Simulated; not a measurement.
## HfC (Fm-3m): energy less the reference against strain, fitted and tested on a withheld row

The database entry behind the starting cell differs from later determinations by our own check (about 0.2 % long), so it need not match the best structure at ambient conditions.

System: HfC (Fm-3m), 1 C and 1 Hf in the cell. From the study “HfC (Fm-3m): modes against uniaxial strain along [001]”.

Method: DFT PBEsol, scalar-relativistic, plane waves, PAW; PAW set soft_1. Settings shared by all rows: cutoff 420 eV, 16×16×16 k-mesh. Spin-orbit coupling is left out, which can matter for the heavy elements here. The PAW files were made for PBE; the program adapts parts of them to the functional of the run, but their partial waves stay those of PBE, an approximation that was not tested in this session. Only the zone centre was solved, so an instability at another wavevector cannot show here.

Stress is positive in compression; energies are extrapolated to zero smearing, and E0 is that at rest; the edges not held and the atoms are relaxed in each cell; all runs use 16×16×16 k points and Methfessel-Paxton smearing of 0.2 eV.

The table, with one value held back:

```
strain (%)  energy less the reference (meV/atom)
        -4                                 35.26
        -3                                 19.05
        -2                                  8.12
        -1                                     ?
         0                                  0.00
         1                                  1.82
         2                                  7.05
         3                                 15.35
         4                                 26.41
```

Q: Fit the rows given and predict the energy less the reference at strain = -1 %.

**Law.** Counted from rest, the energy starts with the square of the strain, and a cubic term holds the first anharmonic part. In symbols, E = c2 x² + c3 x³, x in %, with energy less the reference in meV/atom.

**Fit.** Least squares on 7 rows gives c2 = 1.922 and c3 = -0.069022.

```
strain (%)  computed     fit  computed − fit
        -4     35.26  35.169           0.091
        -3     19.05  19.162          -0.112
        -2      8.12   8.240          -0.120
         1      1.82   1.853          -0.033
         2      7.05   7.136          -0.086
         3     15.35  15.434          -0.084
         4     26.41  26.335           0.075
```

The cubic term is negative, so stretching costs less than compression of the same size.

**Prediction.** At strain = -1 % the law predicts 1.991 meV/atom. The computed value is 1.95 meV/atom, 0.041 below the prediction. The row lies between fitted rows, so this is an interpolation. The miss is smaller than the rms residual of the fit, 0.090.

Wall times in the study that this comes from, which may hold more runs than are used here (PBEsol, HfC, 2 atoms, k-mesh 16×16×16, cutoff 420 eV), all on 4 threads of Arm Neoverse V1, shared host:

| run | runs | wall time |
| --- | --- | --- |
| cell relaxation | 10 | 5.5 to 13 s each |
| DFPT phonons | 9 | 16 to 43 s each |

[Logs are printed without paths, hosts, clocks, repeated set-up lines and the standing remarks that a program may print on its own settings, such as how far it seeks lower states.]

[Hosts, paths, dates, database ids (printed as entryN), source tags and the programs' standing remarks are cut or masked in the printed files.]
